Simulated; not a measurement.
# The (110) face of MoSi2 (12-atom slab): surface electronic structure

Aim: the bands that angle-resolved photoemission would see on the (110) face of MoSi2 (12-atom slab), and the vacuum level.

Program: an electronic-structure code. Level of theory: DFT, PBE, plane-wave PAW, default files, scalar-relativistic. Results are calculated unless marked as measured.

## Step 1: The structure

The cell holds 12 atoms: 4 Mo and 8 Si. Its edges and angles: a = 4.535 Å, b = 4.525 Å, c = 22.788 Å, α = 90.0°, β = 90.0°, γ = 119.9°. It derives from Si2Mo. How the cell was made: stoichiometric; both faces alike. Regions: L1, 3 atoms (2 Si and 1 Mo); L2, 3 atoms (1 Mo and 2 Si); L3, 3 atoms (1 Mo and 2 Si); rest, 3 atoms (1 Mo and 2 Si). Vacuum lies along c.

Coordinates:

```cif
data_structure
_symmetry_space_group_name_H-M 'P 1'
_symmetry_Int_Tables_number 1
_cell_length_a 4.5353
_cell_length_b 4.5255
_cell_length_c 22.7882
_cell_angle_alpha 90.000
_cell_angle_beta 90.000
_cell_angle_gamma 119.929
_cell_volume 405.34
loop_
_atom_site_label
_atom_site_type_symbol
_atom_site_fract_x
_atom_site_fract_y
_atom_site_fract_z
_atom_site_occupancy
Mo1 Mo 0.00000 0.00000 0.64501 1
Si2 Si 0.32551 0.66275 0.64956 1
Si3 Si 0.67449 0.33725 0.64956 1
Mo4 Mo 0.00000 0.50000 0.54965 1
Si5 Si 0.33400 0.16700 0.54965 1
Si6 Si 0.66600 0.83300 0.54965 1
Mo7 Mo 0.00000 0.00000 0.45035 1
Si8 Si 0.33400 0.66700 0.45035 1
Si9 Si 0.66600 0.33300 0.45035 1
Mo10 Mo 0.00000 0.50000 0.35499 1
Si11 Si 0.32551 0.16275 0.35044 1
Si12 Si 0.67449 0.83725 0.35044 1
```

## Step 2: Layer-resolved bands, DOS and potential

This is the main run. States are solved along the surface zone's path and weighed by where they lie along the normal, since photoemission sees the top layers.

input.yaml reads:

```yaml
crystal:
  lattice:
    - [4.5352872291, 0.0, 0.0]
    - [-2.2578503814, 3.9220035256, 0.0]
    - [0.0, 0.0, 22.7882250994]
  atoms:
    - { symbol: Mo, position: [1.0, 1.0, 0.6450099879] }
    - { symbol: Si, position: [0.3255074365, 0.6627537183, 0.6495640494] }
    - { symbol: Si, position: [0.6744925635, 0.3372462817, 0.6495640494] }
    - { symbol: Mo, position: [1.0, 0.5, 0.549647168] }
    - { symbol: Si, position: [0.334, 0.167, 0.549647168] }
    - { symbol: Si, position: [0.666, 0.833, 0.549647168] }
    - { symbol: Mo, position: [1.0, 1.0, 0.450352832] }
    - { symbol: Si, position: [0.334, 0.667, 0.450352832] }
    - { symbol: Si, position: [0.666, 0.333, 0.450352832] }
    - { symbol: Mo, position: [1.0, 0.5, 0.3549900121] }
    - { symbol: Si, position: [0.3255074365, 0.1627537183, 0.3504359506] }
    - { symbol: Si, position: [0.6744925635, 0.8372462817, 0.3504359506] }
kpoints:
  mp_grid: { grid: [10, 10, 1] }
scf:
  occupations: { method: fermi_dirac, width: 0.05 }
  n_extra_bands: 11
hamiltonian:
  xc: pbe
  pseudopotentials: { kind: paw }
output:
  forces: true
  write_potential: true
  volumetric_format: []
  dos:
    projected: true
    de: 0.05
    e_range: [-30, 12]
    method: { smearing: { sigma: 0.15, scheme: gaussian } }
  eigenstates:
    kpoints:
      - [0.5, 0.0, 0.0]
      - [0.4375, 0.0, 0.0]
      - [0.375, 0.0, 0.0]
      - [0.3125, 0.0, 0.0]
      - [0.25, 0.0, 0.0]
      - [0.1875, 0.0, 0.0]
      # [... 22 more points ...]
      - [0.07142857, 0.07142857, 0.0]
      - [0.03571429, 0.03571429, 0.0]
    e_range: [-8.0, 4.0]
    unfold:
      supercell_matrix: [[1, 0, 0], [0, 1, 0], [0, 0, 1]]
      layers:
        axis: 3
        edges: [0.178661, 0.424345, 0.573809, 0.573909, 0.825093]
```

Command:

```sh
$ dft run input.yaml --threads 8 --pin off --max-ram 23552MiB --backend cpu --events-out ev --progress --plain --runs-dir out
```

Numbers of over 12 decimals in the logs are rounded to 6 here.

The program printed:

```text
scf.n_extra_bands = 11 over 44 filled bands (N_el = 88.0): the run solves 55 bands
Engine: dft, aarch64-unknown-linux-gnu
Pseudopotentials: kind: paw
Pseudopotential: Mo, paw, valence charge 14, recommended cutoff 420 eV (normal), Mo.paw
Pseudopotential: Si, paw, valence charge 4, recommended cutoff 420 eV (normal), Si.paw
Functional definition: PBE
  parameter kappa = 0.804
  parameter beta = 0.066725
  exchange = pbe_x(kappa = kappa, mu = beta*pi^2/3)
  correlation = pbe_c(beta = beta)
Crystal: 12 atoms, lattice volume = 405.344 Å³
Basis set: ecut = 420 eV, 7927 PW (Γ), exchange–correlation on 64×64×320 points (8 copies of the dense FFT grid, shifted against one another)
Bands: 55, of which v1, the nominal top of the filled ones, is band 44 counted from 1 (43 counted from 0)
Symmetry: 8 space group operations
Space group: Cmme (ITA 67), of the structure as read, at distance tolerance 7.4e-5 Å
k-points: 31 of 100
Non-local potential: Mo, projectors of the file, l = 0: 3, l = 1: 2, l = 2: 2, l = 3: 1
Non-local potential: Si, projectors of the file, l = 0: 2, l = 1: 2, l = 2: 2
PAW form: soft (Blöchl's): semilocal exchange-correlation on the pseudo side does not see the compensation charge
PAW one-centre angular grid: Mo, 590 points (default); XC on 64 Gauss nodes
PAW one-centre angular grid: Si, 110 points (default); XC on 64 Gauss nodes
Initial density: superposition of atomic densities (neutral atoms: chi_scale 0, normalization atom), corrected by the library's trained network
Initial wavefunctions: pseudopotential atomic-orbital guess
Functional: x = pbe(κ = 0.804, μ = 0.219515), c = pbe(β = 0.066725)
SCF iter   1: F=—  HF=-24911.835802 eV  |F-HF|=—  |Δ(HF+E_count)|=         —  Δρ=6.38e-3  dr2=1.40e0  ethr=1.77e-3  ⟨swp⟩=10.9  Hψ=9944  notcnv=0  defer=17
preconditioner: auto → LDOS  [metal: Δε(μ)=0.004 eV  Ē_g=6.347 eV  σ=0.050 eV  W_gap=0.02  n_scr=80 (ndim 8)  ℏωp=13.8 eV  f_vac=0.522  D(μ)=4.21/eV (n_scr^D=8)  β→1.0]
SCF iter   2: F=—  HF=-24911.867575 eV  |F-HF|=—  |Δ(HF+E_count)|=   3.18e-2  Δρ=7.44e-3  dr2=2.63e0  ethr=1.59e-3  ⟨swp⟩=3.7  Hψ=3070  notcnv=0  defer=50
SCF iter   3: F=—  HF=-24911.701325 eV  |F-HF|=—  |Δ(HF+E_count)|=   1.66e-1  Δρ=1.18e-3  dr2=7.56e-3  ethr=1.59e-3  ⟨swp⟩=2.6  Hψ=2542  notcnv=0  defer=51
SCF iter   4: F=—  HF=-24911.706854 eV  |F-HF|=—  |Δ(HF+E_count)|=   5.53e-3  Δρ=7.51e-4  dr2=6.28e-3  ethr=8.59e-6  ⟨swp⟩=3.8  Hψ=4190  notcnv=0  defer=48
SCF iter   5: F=—  HF=-24911.705705 eV  |F-HF|=—  |Δ(HF+E_count)|=   1.15e-3  Δρ=1.79e-4  dr2=1.82e-4  ethr=7.14e-6  ⟨swp⟩=2.0  Hψ=2340  notcnv=0  defer=48
SCF iter   6: F=—  HF=-24911.705758 eV  |F-HF|=—  |Δ(HF+E_count)|=   5.35e-5  Δρ=6.42e-5  dr2=5.43e-5  ethr=2.07e-7  ⟨swp⟩=3.0  Hψ=3299  notcnv=0  defer=48
SCF iter   7: F=—  HF=-24911.706058 eV  |F-HF|=—  |Δ(HF+E_count)|=   3.00e-4  Δρ=2.04e-5  dr2=4.19e-6  ethr=6.17e-8  ⟨swp⟩=2.4  Hψ=2404  notcnv=0  defer=48
SCF iter   8: F=—  HF=-24911.706060 eV  |F-HF|=—  |Δ(HF+E_count)|=   1.75e-6  Δρ=1.12e-5  dr2=2.27e-6  ethr=4.76e-9  ⟨swp⟩=3.0  Hψ=3504  notcnv=0  defer=48
SCF iter   9: F=—  HF=-24911.706059 eV  |F-HF|=—  |Δ(HF+E_count)|=   2.72e-7  Δρ=3.43e-6  dr2=3.60e-7  ethr=2.58e-9  ⟨swp⟩=2.1  Hψ=2351  notcnv=0  defer=48
SCF iter  10: F=-24911.706059 eV  HF=-24911.706059 eV  |F-HF|=3.93e-9  |Δ(HF+E_count)|=   3.06e-8  Δρ=1.15e-6  dr2=9.37e-9  ethr=1.14e-10  ⟨swp⟩=25.3  Hψ=15824  notcnv=0
SCF 1 converged in 10 iterations: F = -24911.706059 eV  dr2 = 9.37e-9
  greatest PAW one-centre occupation: 0.998 electrons in one spin orbital (limit 2), on the Mo atom at site 9 (counted from 0), in its partial waves of l = 0
NSCF: frozen V_eff on 30 k-points
SCF converged after 10 iterations
Free energy (F): -24911.706059 eV
Harris-Foulkes:  -24911.706059 eV  (|F-HF|=3.93e-9)
Internal energy: -24911.663186 eV  (E = F + TS)
E sigma→0 (E₀):  -24911.684623 eV
Entropy (-TS):   -0.042873 eV (-3.573 meV/atom)
Fermi energy:    3.779421 eV
--- Per-component energies (eV) ---
  E_band       = -1221.509303
  E_kinetic    = 2112.818342
  E_local      = -61094.226440  (includes V_loc(G=0)·N_el)
  E_nonlocal   = 772.787447
  E_hartree    = 29443.624722
  E_xc         = -1185.590094
  E_vxc        = -1303.948537  (∫ρ·V_xc dr)
  E_paw        = -16907.261991  (= ΣΔE_a)
  E_vpaw       = -596.171540  (= ΣTr[D̂ρ^β])
  E_aug_tail   = 0.000174  (compensation charges beyond the density's cutoff)
  E_ewald      = 21946.184654
  E_smearing   = -0.042873  (= −TS)
  E_closure    = 0.000000  (closes the sum)
  Σ components = -24911.706059   (vs F -24911.706059, Δ=0.00e0)
--- Forces (eV/Å), atoms counted from 1 ---
  atom   1  Mo     0.00000000     0.00000000     0.01228298
  atom   2  Si     0.03126896     0.01800117    -0.00274762
  atom   3  Si    -0.03126896    -0.01800117    -0.00274762
  atom   4  Mo     0.00000000     0.00000000    -0.36336075
  atom   5  Si    -0.24244158    -0.13957071     0.32914738
  atom   6  Si     0.24244158     0.13957071     0.32914738
  atom   7  Mo    -0.00000000    -0.00000000     0.36336075
  atom   8  Si    -0.24244158    -0.13957071    -0.32914738
  atom   9  Si     0.24244158     0.13957071    -0.32914738
  atom  10  Mo    -0.00000000    -0.00000000    -0.01228298
  atom  11  Si     0.03126896     0.01800117     0.00274762
  atom  12  Si    -0.03126896    -0.01800117     0.00274762
  max |Σ_I F_I| component: 1.39e-17 eV/Å
--- Band table (eV; the first three rows and the last of 31) ---
  k-point 0: bands = [... 40 lower, 2.9285, 4.0144, 4.1598, 4.2044, 4.2672, 4.3016, 4.4846, 4.5300, ... 7 higher]
  k-point 1: bands = [... 40 lower, 2.9762, 3.7881, 3.9430, 4.0502, 4.1123, 4.1658, 4.3115, 4.3783, ... 7 higher]
  k-point 2: bands = [... 40 lower, 2.8831, 3.1477, 3.6307, 3.7483, 3.8451, 3.9407, 4.1580, 4.4508, ... 7 higher]
  k-point 30: bands = [... 40 lower, 3.2158, 3.2404, 3.2919, 3.5420, 3.6031, 4.0369, 4.5828, 4.9959, ... 7 higher]
```

Wall time 16 s (8 threads of Arm Neoverse V1, shared host); peak memory 1.7 GiB; 2 min of CPU time.

The column dr2 measures how far the density is from self-consistency, as an energy; F and HF (Harris–Foulkes) agree once it is small.

Numbers from this step:

* free energy: -24911.7061 eV
* energy at zero smearing: -24911.6846 eV
* smearing term TS: 0.04287 eV
* Fermi energy: 3.779 eV
* symmetry operations: 8
* zero of energy: Fermi level
* share of occupied states in no projected shell: 0.0155 of the occupied states in the window
* DOS at the Fermi level: 5.216 states/eV/cell
* work function, upper face: 4.190 eV
* work function, lower face: 4.190 eV

A(k,E), total over k along the path and E. Zero: Fermi level.

Ten even steps from '_' (0.1 eV⁻¹) to '@' (8.0 eV⁻¹), each cell a mean:
```
==::::++==::__::++====++****++++====**++==++::__::++++==++**
==**++--::______::----==++++++------==++==....____::----==++
======::..________::--==--::::::..::==::__..________..--==--
----++::__________..::........::--==--==--____________--....
::======--++##==::--::--------====--::..--::==##++----::----
::....--%%@@%%@@%%----..______....::------##@@%%@@%%==--..__
**====**++..__::==++....::::::::------++**++::__..==++....::
++##**==::::::::----==--::::--------==++==::::::::----==--::
====--......::....==**==----==++++++++--::....::....--**++--
####@@##++++++****##**##@@@@%%%%@@@@%%%%##++++++++**##**##%%
######@@@@##****####********####**++++**%%@@##****####******
::--==%%##++++++**++++==--==--++++********++++++++**++++====
::::::::----::::======****++==::::::--==++++--::::--==--++**
--====::--==--==----++======--______::..__::==::==----++====
==::....::==++==--------::--==::::::..::--==++++++--------::
--::--::..--==--::::==++**==::--::::::--....::====::::--++**
----..::::--++--==--..____..::......::--------**--==--::____
__........======..__________..::------..__..--==++::________
______::++++::::--..__________::==::______::==--::--::______
....::::--..__....::::______........____..--::__....::::..__
______--..____....__..::--::..______..::--::______..__....::
____::..________....__::......______..==--________....__::..
```
Columns: k along the path (Å⁻¹) from 0 to 3.79 (not evenly spaced); rows upwards: E (eV) from -7.7 to 2.86.

A(k,E), top over k along the path and E. Zero: Fermi level.

Ten even steps from '0' (0.02 eV⁻¹) to '9' (3.38 eV⁻¹), each cell a mean:
```
411321012223444433533210122234
353100001123333222332000011233
332000000122211111310000001232
223100000120111222132000000210
123425742323333443113247523133
110389798331000012223797984310
444751024511111222247620146111
466422223332112222344222232421
333101111354233444421011112543
555433333446887677655333334357
654564445433334433345654455333
123543334343222223344333343432
212122112234543221123322122245
222123232233332000110132322333
210023533332123212113345333321
222212332123421221221013321234
211113322210011101122234222100
000013231000001122200122310000
000132112100000131000221121000
111220000110000101001200001100
000200001011110000112100010111
002000000101010000021000001011
```
Columns: k along the path (Å⁻¹) from 0 to 3.79 (not evenly spaced); rows upwards: E (eV) from -7.7 to 2.86.

A(k,E), middle over k along the path and E. Zero: Fermi level.

Values in eV⁻¹, 12 rows by 16 columns, each cell a mean:
```
1.28 1.51 1.56 0.38 1.76 1.60 1.86 2.00 1.38 1.35 2.00 1.68 0.42 1.48 1.66 1.75
1.27 1.36 0.45 0.09 0.35 0.93 0.94 0.78 0.85 1.33 0.90 0.50 0.09 0.22 0.86 0.99
1.16 1.13 0.82 0.96 0.62 0.42 0.39 0.40 0.61 0.53 0.63 0.73 0.97 0.70 0.45 0.38
1.55 0.52 0.45 0.39 0.56 0.47 0.88 0.74 0.95 1.02 0.85 0.56 0.39 0.56 0.45 0.82
1.29 0.91 0.55 0.73 0.67 1.37 0.76 0.91 1.11 1.33 1.09 0.58 0.73 0.62 1.29 0.89
2.16 3.25 2.58 2.13 2.67 2.55 2.55 2.76 2.76 2.35 2.59 2.74 2.12 2.49 2.70 2.51
0.93 1.44 1.96 1.54 1.80 1.40 1.58 1.46 1.76 2.01 2.21 2.04 1.55 1.77 1.45 1.53
1.45 1.03 1.13 0.94 1.32 1.42 0.94 1.13 0.32 0.33 0.41 1.02 0.95 1.29 1.36 1.05
0.96 0.63 0.63 1.35 0.80 1.28 1.82 1.12 0.60 0.52 0.93 0.59 1.34 0.87 1.21 1.73
0.68 0.75 0.88 1.85 0.94 0.20 0.10 0.49 0.99 1.08 0.64 0.85 1.85 1.23 0.24 0.11
0.35 0.41 1.50 0.89 0.72 0.61 0.15 0.26 0.69 0.45 0.14 1.10 0.89 0.74 0.66 0.22
0.09 0.77 0.36 0.06 0.64 0.33 0.91 0.67 0.05 0.20 1.08 0.71 0.06 0.59 0.31 0.81
```
Columns: k along the path (Å⁻¹) from 0 to 3.79 (not evenly spaced); rows upwards: E (eV) from -7.7 to 2.86.

Peaks of A(k,E) at the labelled points: for each region the eleven nearest the zero at most, each over 6 % of that point's highest, and the highest may be left out; weight and spread sum the levels within three half widths or 0.3 eV, so near peaks share levels. Peaks of the spectral function, the first 40 of 153 rows:

```tsv
point	weight on	E (eV)	A (1/eV)	weight near the peak	rms spread of levels (eV)
(½,0)	total	-2	11.63	5	0.099
(½,0)	total	-1.24	4.954	2	0.081
(½,0)	total	-1.12	4.878	2	0.081
(½,0)	total	-0.54	9.631	3	0.032
(½,0)	total	-0.22	7.065	3	0.135
(½,0)	total	0.26	3.906	1	0
(½,0)	total	0.8	3.773	1	0
(½,0)	total	1.22	3.969	1	0
(½,0)	total	1.56	4.397	2	0.102
(½,0)	total	1.74	4.361	2	0.102
(½,0)	total	2.2	4.356	2	0.119
(½,0)	top	-2	4.343	1.808	0.091
(½,0)	top	-1.24	1.697	0.723	0.081
(½,0)	top	-1.1	1.786	0.723	0.081
(½,0)	top	-0.54	3.332	1.031	0.028
(½,0)	top	-0.2	1.884	0.73	0.133
(½,0)	top	0.26	0.853	0.2	0
(½,0)	top	0.8	1.177	0.317	0
(½,0)	top	1.22	1.14	0.281	0
(½,0)	top	1.56	1.355	0.651	0.102
(½,0)	top	1.74	1.465	0.651	0.102
(½,0)	top	2.2	1.23	0.541	0.119
(½,0)	middle	-2.02	3.008	1.398	0.117
(½,0)	middle	-1.78	2.564	1.552	0.149
(½,0)	middle	-1.66	2.537	1.097	0.103
(½,0)	middle	-1.26	1.575	0.558	0.08
(½,0)	middle	-0.5	3.191	1.535	0.137
(½,0)	middle	-0.22	3.363	1.557	0.135
(½,0)	middle	0.26	2.22	0.606	0
(½,0)	middle	0.8	1.431	0.369	0
(½,0)	middle	1.22	1.704	0.441	0
(½,0)	middle	1.54	1.699	0.704	0.101
(½,0)	middle	1.74	1.445	0.704	0.101
Γ	total	-3.34	3.783	1	0
Γ	total	-2.78	4.767	2	0.084
Γ	total	-2.64	5.124	3	0.161
Γ	total	-2.4	5.158	4	0.197
Γ	total	-2.16	7.629	3	0.117
Γ	total	-1.82	6.815	2	0.03
Γ	total	-1.44	4.017	1	0
```

The DOS has structure finer than the step of the table below, so its rows give means over 1 eV, whole bins alone (the curve runs from -14.6 to 2.58 eV). Peaks (eV: height): total -8.7: 4.49, -1.7: 15.2, -0.5: 8.15, 2.4: 9.62; Mo 4d -1.7: 8.12, -0.5: 5.80, 2.4: 5.38; Si 3p -8.1: 1.21, -5.1: 3.75, -1.8: 6.03, 2.4: 2.61; Si 3s -11.0: 1.20, -8.7: 2.32, -8.1: 2.01, -7.1: 1.10; Mo 5s -12.4: 0.304, -11.5: 0.422, -10.9: 0.313, 0.8: 0.332.

* holds the states left over by the projection beside any projected weight of its own. The DOS by E, zero at the Fermi level; means over each step; values in states/eV/cell:

```tsv
E (eV)	total	Mo 4d	Si 3p	Si 3s	Mo 5s	Mo 5p*
-14	0	0	0	0	0	0
-13	0.190	0.00141	0.0158	0.0952	0.0763	8.6e-4
-12	0.910	0.0148	0.160	0.469	0.256	0.0104
-11	1.71	0.0670	0.441	0.906	0.262	0.0311
-10	2.27	0.201	0.654	1.19	0.176	0.0443
-9	3.45	0.595	0.893	1.77	0.135	0.0595
-8	3.46	0.696	1.06	1.56	0.0946	0.0587
-7	2.47	0.622	0.796	0.972	0.0423	0.0330
-6	2.25	0.589	1.08	0.466	0.0845	0.0274
-5	4.71	1.19	2.91	0.375	0.155	0.0783
-4	4.72	1.47	2.55	0.464	0.144	0.101
-3	7.29	3.65	2.73	0.536	0.187	0.180
-2	12.7	6.99	4.81	0.464	0.114	0.355
-1	6.47	4.26	1.79	0.182	0.0487	0.196
0	6.19	3.81	1.65	0.326	0.166	0.238
1	4.44	2.16	1.26	0.646	0.165	0.207
2	6.06	3.19	1.75	0.756	0.0863	0.269
```

This run's widths, added to any smearing of the DOS itself: Gaussian 0.15 eV, Lorentzian 0.2 eV plus 0.03 an eV of depth. Intensity against binding energy, zero at the Fermi level; values in % of the maximum within 13 eV:

```tsv
binding energy (eV)	21.2 eV	40.8 eV	60 eV	1486.7 eV	5950 eV
-1	2.10	2.14	2.06	2.12	2.23
0	30.4	31.0	28.1	29.4	29.5
1	58.9	60.0	54.3	56.8	55.6
2	96.6	95.4	95.3	96.8	96.9
3	50.8	50.3	53.4	54.0	60.8
4	23.5	25.4	34.1	28.4	36.2
5	18.6	20.4	30.5	23.3	29.9
6	10.6	11.7	17.2	15.4	24.2
7	10.2	11.8	18.0	18.0	33.2
8	10.8	13.2	22.7	23.3	47.7
9	8.91	11.3	20.9	22.4	49.6
10	3.99	5.95	13.6	14.1	35.0
11	1.68	3.37	9.12	9.95	27.7
12	-	1.53	4.35	5.25	16.2
13	-	0.562	1.40	1.72	5.19
14	-	0.272	0.531	0.584	1.46
```

Maxima picked by a test of local sharpness, so broad peaks and shoulders can be missing; peaks within 0.45 eV of a curve's cut are left out. Valence peaks, by row:

```tsv
photon energy (eV)	binding energy (eV)	height (% of the maximum within 13 eV)	main shell	its share (%)
21.2	6.8	10.32	Mo 4d	92.76
21.2	1.8	100	Mo 4d	97.67
21.2	0.5	70.36	Mo 4d	98.79
40.8	6.8	11.92	Mo 4d	76.35
40.8	1.8	100	Mo 4d	93.05
40.8	0.5	71.54	Mo 4d	96.31
60	8.7	23.2	Si 3s	47.93
60	8.15	23.02	Si 3s	44.63
60	6.8	18.2	Mo 4d	36.91
60	5.1	30.64	Si 3p	52.31
60	1.8	100	Mo 4d	68.68
60	0.5	62.74	Mo 4d	81.05
1487	8.7	24.98	Si 3s	57.42
1487	6.85	18.1	Mo 4d	47.92
1487	1.8	100	Mo 4d	88.58
1487	0.5	66.74	Mo 4d	93.68
5950	8.75	53.39	Si 3s	77.94
5950	1.85	100	Mo 4d	79.36
5950	0.5	64.2	Mo 4d	87.11
```

The planar mean, electrostatic potential oscillates, so the rows of the table below give means over windows of 1 Å about each position, cut where the curve ends. Its maxima inside the range that stand out by 2 % of the span (Å: eV): 9.1: -1.51, 11.4: -1.35, 13.7: -1.51. Its minima: 8.0: -21.4, 10.3: -21.9, 12.5: -21.9, 14.8: -21.4.

From the Fermi level. Planar mean, electrostatic potential against z; means over each step:

```tsv
z (Å)	planar mean, electrostatic potential (eV)
0	4.19
1	4.19
2	4.19
3	4.19
4	4.19
5	4.15
6	3.71
7	-1.94
8	-18.1
9	-4.83
10	-16.5
11	-7.87
12	-11.9
13	-12.9
14	-7.46
15	-16.6
16	0.607
17	3.91
18	4.17
19	4.19
20	4.19
21	4.19
22	4.19
```

Shapes are the site's partial DOS without matrix elements, which overweights lines from ligand s bands. The intensity by emission energy less the core level's binding energy, zero at the Fermi level; read off at these points; values in % of the unpolarised maximum:

```tsv
emission energy less the core level's binding energy (eV)	Mo L-beta2	Si K-beta	Si K-beta, E along x	Si K-beta, E along y	Si K-beta, E along z	Si L2,3
-14.50	1.58	0.838	0.873	0.862	0.778	1.05
-14.00	1.78	1.04	1.07	1.06	0.975	1.49
-13.50	2.04	1.37	1.40	1.39	1.32	2.54
-13.00	2.38	2.06	2.05	2.04	2.07	6.93
-12.50	2.84	3.37	3.37	3.39	3.36	17.0
-12.00	3.45	5.37	5.41	5.50	5.20	25.4
-11.50	4.28	8.19	8.16	8.34	8.06	39.2
-11.00	5.37	11.1	11.0	11.6	10.6	49.4
-10.50	6.80	13.5	12.9	14.6	13.1	53.7
-10.00	8.64	16.1	14.9	17.3	16.1	65.4
-9.50	10.9	18.5	18.2	20.1	17.3	73.0
-9.00	13.3	21.5	24.0	22.8	17.6	94.3
-8.50	15.4	23.9	30.1	24.7	17.0	96.2
-8.00	17.0	24.8	33.2	25.8	15.3	86.7
-7.50	18.2	23.2	31.2	25.1	13.3	62.4
-7.00	19.5	23.2	30.9	25.6	13.1	55.0
-6.50	21.3	25.0	32.5	27.4	15.0	46.9
-6.00	24.2	33.3	41.1	37.3	21.5	28.5
-5.50	28.3	51.0	57.9	56.7	38.5	20.8
-5.00	33.6	62.9	66.7	65.5	56.6	21.2
-4.50	40.0	63.7	64.6	62.5	64.0	25.2
-4.00	48.5	62.1	57.7	58.7	69.9	27.7
-3.50	60.7	61.3	55.7	58.3	70.0	28.7
-3.00	76.6	68.8	63.7	68.1	74.4	30.6
-2.50	91.9	83.1	77.5	83.5	88.3	24.8
-2.00	99.7	99.4	93.2	95.9	109	26.7
-1.92	100.0	99.9	93.5	95.9	110	27.0
-1.50	96.4	81.2	75.0	76.9	91.5	19.8
-1.00	86.2	50.5	47.1	47.9	56.2	11.2
-0.50	72.3	39.4	38.7	38.0	40.6	9.16
0.00	53.5	23.1	22.8	22.1	21.8	5.81
0.50	35.0	8.53	8.21	8.10	8.24	0.590
1.00	22.7	4.36	4.22	4.21	4.41	0.329
```

(Part 1 of 2 ends here.)

[Logs are printed without paths, hosts, clocks, repeated set-up lines and the standing remarks that a program may print on its own settings, such as how far it seeks lower states.]

[Hosts, paths, dates, database ids (printed as entryN), source tags and the programs' standing remarks are cut or masked in the printed files.]

[Maps of the electrostatic potential energy from the program leave out the sawtooth potential of an applied field or a dipole correction, so their vacuum need not be flat; work functions include it.]
